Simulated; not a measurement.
# O_i (void) in C (Fd-3m), charge 0, part 2 of 2

Wanted: the geometry of O_i (void) at charge 0 in C (Fd-3m), and the states that it brings. We take a cell of 128 host atoms with 1 O put in.

Plane-wave PAW DFT, PBEsol; relaxation and single points of a defect supercell.

So far. Step 2 (Geometry, PBEsol): Among the atoms that came to bonding distance: C30–O129 1.27 Å (from 1.78).

**3. Single point**

Level of this step: plane-wave PAW DFT, PBEsol; single point of a neutral defect supercell on the structure relaxed with PBEsol; PAW set soft_1.

Defect states can disperse in a cell of this size, so the energy is taken again at a 2×2×2 shifted mesh, on the relaxed structure. This run also reports how far each state near the gap is spread.

The sampling is now a 2×2×2 shifted mesh.

q0.point/input.yaml reads:

```yaml
crystal:
  checkpoint: "../q0.relax.run"
  host: checkpoint
basis:
  ecutwfc: 420
  xc_grid: 2
hamiltonian:
  xc: pbesol
  pseudopotentials: { kind: paw, paw: { folder: soft_1 }, xc_functional: pbe }
kpoints:
  mp_grid: { grid: [2, 2, 2], shift: [0.5, 0.5, 0.5] }
scf:
  occupations: { method: fermi_dirac, width: 0.01 }
  max_iter: 100
output:
  forces: true
  eigenvalues: true
  charged_corrections:
    epsilon: 5.87
    static_epsilon: 5.87
    defect_position: [0.1875, 0.6875, 0.6875]
  eigenstates: { localisation: true }
  populations: true
  band_densities: [{ bands: [v1, v1] }, { bands: [c1, c1] }]
  write_density: true
  write_potential: true
  volumetric_format: npy
checkpoint:
  read: "../q0.relax.run"
  write: "../q0.point.run"
  compress: false
  write_wavefunctions: false
  write_every: 100000
```

Command:

```
> dft run input.yaml --threads 4 --pin off --max-ram 7536MiB --backend cpu --events-out ev --progress --plain --runs-dir out
```

Numbers of over 12 decimals in the logs are rounded to 6 here.

The log of the run:

```text
[...]
crystal.checkpoint: the structure is that of <dir>, a `relax` run, at its step 25: its result, under pbesol at a charge of 0 e; 129 atoms read, 0 with a starting moment; crystal.structure_sha256 for this input is
[...]
Crystal: 129 atoms, lattice volume = 718.100 Å³
Basis set: ecut = 420 eV, 14163 PW (Γ), exchange–correlation on 144×144×144 points (8 copies of the dense FFT grid, shifted against one another)
Bands: 388, of which v1, the nominal top of the filled ones, is band 259 counted from 1 (258 counted from 0)
Symmetry: 1 space group operations
[...]
k-points: 4 of 8 (time reversal used)
[...]
iter 1 solved again at ethr=4.47e-6 eV; its pass at ethr=3.10e-3 eV (dr2=2.32e-2 eV) is discarded
[...]
SCF iter   6: F=-32124.671397 eV  HF=-32124.671397 eV  |F-HF|=2.48e-9  |Δ(HF+E_count)|=   2.99e-7  Δρ=1.83e-6  dr2=1.65e-8  ethr=1.93e-11  ⟨swp⟩=14.2  Hψ=10449  notcnv=0
SCF 1 converged in 6 iterations: F = -32124.671397 eV  dr2 = 1.65e-8
[...]
SCF converged after 6 iterations
Free energy (F): -32124.671397 eV
[...]
Internal energy: -32124.671397 eV  (E = F + TS)
E sigma→0 (E₀):  -32124.671397 eV
Fermi energy:    15.646086 eV
[...]
--- Forces (eV/Å), atoms counted from 1 ---
  atom   1  C      0.03234162     0.03468252     0.04852431
  atom   2  C     -0.04455731    -0.03500342    -0.05247258
  [... 21 atoms left out ...]
  atom  24  C      0.08478918     0.02697817    -0.11538846
  [... 6 atoms left out ...]
  atom  31  C     -0.09125431    -0.05973713     0.08264360
  atom  32  C     -0.01507553    -0.02437928    -0.07687966
  [... 21 atoms left out ...]
  atom  54  C     -0.05322846     0.00995020    -0.01348369
  atom  55  C     -0.00764609     0.05144527     0.01527202
  atom  56  C     -0.03643214    -0.03094938    -0.03662012
  [... 4 atoms left out ...]
  atom  61  C     -0.02798026    -0.08473163     0.11605204
  atom  62  C     -0.05090370    -0.04467370    -0.03159245
  atom  63  C      0.01965594     0.02867013     0.05902266
  [... 65 atoms left out ...]
  atom 129  O      0.02763850    -0.02709048     0.00310174
  max |Σ_I F_I| component: 1.09e-5 eV/Å
--- Band table (eV) ---
[...]
[... further k-points left out ...]
--- Löwdin populations: 129 sites ---
  site symbol       q [e]
     0      C      3.9886
     1      C      3.9840
  [... 21 atoms left out ...]
    23      C      3.9508
  [... 6 atoms left out ...]
    30      C      3.8119
    31      C      3.9908
  [... 21 atoms left out ...]
    53      C      3.9795
    54      C      3.9795
    55      C      3.9846
  [... 4 atoms left out ...]
    60      C      3.9508
    61      C      3.9872
    62      C      3.9896
  [... 65 atoms left out ...]
   128      O      6.2530
  spilling = 0.003413 (of n_electrons = 518.000000)
--- Band densities, each state counted as filled ---
  window                                       electrons  max residual (eV)  cut levels
  bands: [v1, v1]                               2.000000             2.1e-9           0
  bands: [c1, c1]                               2.000000             4.6e-4           0
```

Wall time 2.1 min (4 threads of Arm Neoverse V1, shared host); peak memory 4.8 GiB; 7.8 min of CPU time.

Under PBEsol at a 2×2×2 shifted mesh the largest force component on this structure is 0.12 eV/Å, so it isn't at rest in these settings.

States next to the filling edge at the first k-point, on the run's own zero (eigenstates.tsv). The participation number counts the atoms that a state is spread over, of 129; bands count from 0.

| spin | band | energy (eV) | occupation | participation | largest share on | share |
| --- | --- | --- | --- | --- | --- | --- |
| both | 253 | 12.354 | 2.00 | 124.1 | C41 | 0.01 |
| both | 254 | 12.397 | 2.00 | 125.0 | C29 | 0.01 |
| both | 255 | 12.724 | 2.00 | 15.7 | O129 | 0.23 |
| both | 256 | 13.003 | 2.00 | 30.0 | O129 | 0.16 |
| both | 257 | 13.349 | 2.00 | 125.8 | C45 | 0.01 |
| both | 258 | 13.406 | 2.00 | 127.9 | C29 | 0.01 |
| both | 259 | 18.006 | 0.00 | 97.6 | C31 | 0.03 |
| both | 260 | 18.081 | 0.00 | 122.8 | C54 | 0.01 |
| both | 261 | 18.134 | 0.00 | 123.7 | C24 | 0.01 |
| both | 262 | 18.178 | 0.00 | 109.3 | C35 | 0.01 |
| both | 263 | 18.266 | 0.00 | 116.7 | C20 | 0.01 |

Under PBEsol at the first k-point of a 2×2×2 shifted mesh, the highest filled state is spread over 128 of 129 atoms, and the lowest empty one, 4.60 eV above it, is spread over 98 of 129 atoms.

Löwdin populations of the atoms near the centre, and their excess over far atoms of the same element, which can also hold differences between inequivalent host sites (the log counts sites from 0):

| atom | distance from the centre (Å) | electrons | excess |
| --- | --- | --- | --- |
| O129 | 1.09 | 6.253 | - |
| C63 | 1.52 | 3.990 | 0.003 |
| C55 | 1.54 | 3.979 | -0.007 |
| C31 | 1.72 | 3.812 | -0.175 |
| C61 | 1.74 | 3.951 | -0.036 |
| C62 | 1.78 | 3.987 | 0.000 |
| C56 | 1.78 | 3.985 | -0.002 |
| C54 | 1.78 | 3.979 | -0.007 |

Smooth density of the highest filled band in the ac plane at fractional y = 0.688, through the centre, with atoms of C and O within 0.45 Å of it.

Ten steps, logarithmic in the rise over the least value, from '0' (0.00 Å⁻³) to '9' (0.13 Å⁻³), each cell a mean:
```
3431000232000023200001210001
0111000011000001100000011110
1111000000000000000000002343
5221100110000011000001112467
6411111321000232100123211256
4322101332000244200024320013
6755421222000023200012320013
6997642000000001100000000013
3798432000000000000000000000
1255310000000011000001100001
4421222210000122100013310002
4542013332000133200013420011
3332001343200022200002320001
1211000123200000100000010000
0000000012100000000000000000
1100010011001100000001100000
3321011221001322100122210001
4421001332001233210023320002
3320000232000022210002320001
1111000011000001100000000000
0000000000000000000000000000
2210000110000001000121000000
3321001221000222100233210012
5420001332000233200024320003
```
Columns run along a (10.1 Å), rows up along c (10.1 Å). Atoms in or near the plane, at fractional coordinates: C at (0.98, 0.80), O at (0.08, 0.66).

Smooth density of the lowest empty band in the ac plane at fractional y = 0.688, through the centre, with atoms of C and O within 0.45 Å of it.

Ten steps, logarithmic in the rise over the least value, from '0' (0.03 × 1e-2 Å⁻³) to '9' (3.41 × 1e-2 Å⁻³), each cell a mean:
```
4565445554444455544456644665
5455544444444444544445545787
7555544344433323454433445799
9655554444432221455443335689
6544445443321221144444323457
0222333333223432223333222332
0331021123333442233333212343
2353000013334432233432221244
3233112123333332333332234334
4300134434432332343343135544
4432356545542233333344214665
5344457646664333433344323567
5345556655766433344444323566
4245555654566542233443223555
3235555543345543333343334555
4134555432124554333334334455
4113455432222344333344432345
5323445444433344432345532245
5544445555554455543235543335
4445444444554455443333444333
2344444333344444443233444443
3334444211222333333334444555
5543345300012223223455544556
6654345543223444433466644555
```
Columns run along a (10.1 Å), rows up along c (10.1 Å). Atoms in or near the plane, at fractional coordinates: C at (0.98, 0.80), O at (0.08, 0.66).

Valence density in the ac plane at fractional y = 0.688, through the centre, with atoms of C and O within 0.45 Å of it. It is the smooth field of the valence electrons, not physical close to the nuclei.

Ten steps, logarithmic in the rise over the least value, from '0' (0.1 e/Å³) to '9' (4.2 e/Å³), each cell a mean:
```
5654114666411456641135654213
3443101344310134431013443333
5433322333322223332223334455
7643445543334554333455433567
8753357765335676533567653457
7764246776324677632467764235
6887424665411466641135664103
5899732344310134431013443101
3689852223322223332222333221
4456654433334554333455433344
7643345664335676533567653346
7763235776424677632467764246
6764214676421466641135664114
3553201355420134431013443101
2333222233332223332223333222
5433345543334554333455433345
7653356765335676533567653356
7764246776424677642467764246
6664114666421466642135664113
3443201345420134542013443201
3333222233322223333333333333
5543345543334554334555433455
7753356765335676533577653356
7764246776424677642467763236
```
Columns run along a (10.1 Å), rows up along c (10.1 Å). Atoms in or near the plane, at fractional coordinates: C at (0.98, 0.80), O at (0.08, 0.66).

**4. Results**

| Quantity | Value |
| --- | --- |
| charge | 0 |
| total moment | none, the run has no spin polarisation |
| energy gained in the first finished relaxation of this state as set up | 21.38 eV, from the start as set up |
| largest displacement from the places given at the start | 1.09 Å |
| neighbours of O129 | C 1.27, C 1.27, C 1.87, C 1.87, C 2.11, C 2.11 Å |
| highest filled state at the first k-point | spread over 128 of 129 atoms |
| lowest empty state at the first k-point | 4.60 eV above it, spread over 98 of 129 atoms |

In words: At charge 0 the cell relaxes by 21.38 eV from its start (a figure that depends in part on that start) in its first finished relaxation; after the last one (PBEsol) atoms stand up to 1.09 Å from the places given at the start; at the first k-point the highest filled state is spread over 128 of 129 atoms and the lowest empty one lies 4.60 eV above it. place-levels (PBEsol) holds charge 0 at 0 μB, and puts (0/−1) at 4.07 eV (with band filling) above the valence top, with a gap of 4.02 eV. The energy fell by 21.379 eV from the randomly displaced start; against the sites as typed, O129 ends farthest off, by 1.09 Å, once the mean shift is taken out. O129 ends 1.09 Å from where it was put, so the defect's name tells the start alone. Keep in mind: PBEsol makes the gap too small and tends to spread out bound carriers; force components of up to 0.12 eV/Å remain in a run at the final settings.

[Logs are printed without paths, hosts, clocks, repeated set-up lines and the standing remarks that a program may print on its own settings, such as how far it seeks lower states.]

[Hosts, paths, dates, database ids (printed as entryN), source tags and the programs' standing remarks are cut or masked in the printed files.]

[A defect's name tells the site on which it was built; relaxed atoms can leave that site.]

[For some hosts the program warned that the k-mesh of the response run may be too coarse for force constants and the static dielectric constant; such warnings are not shown here.]
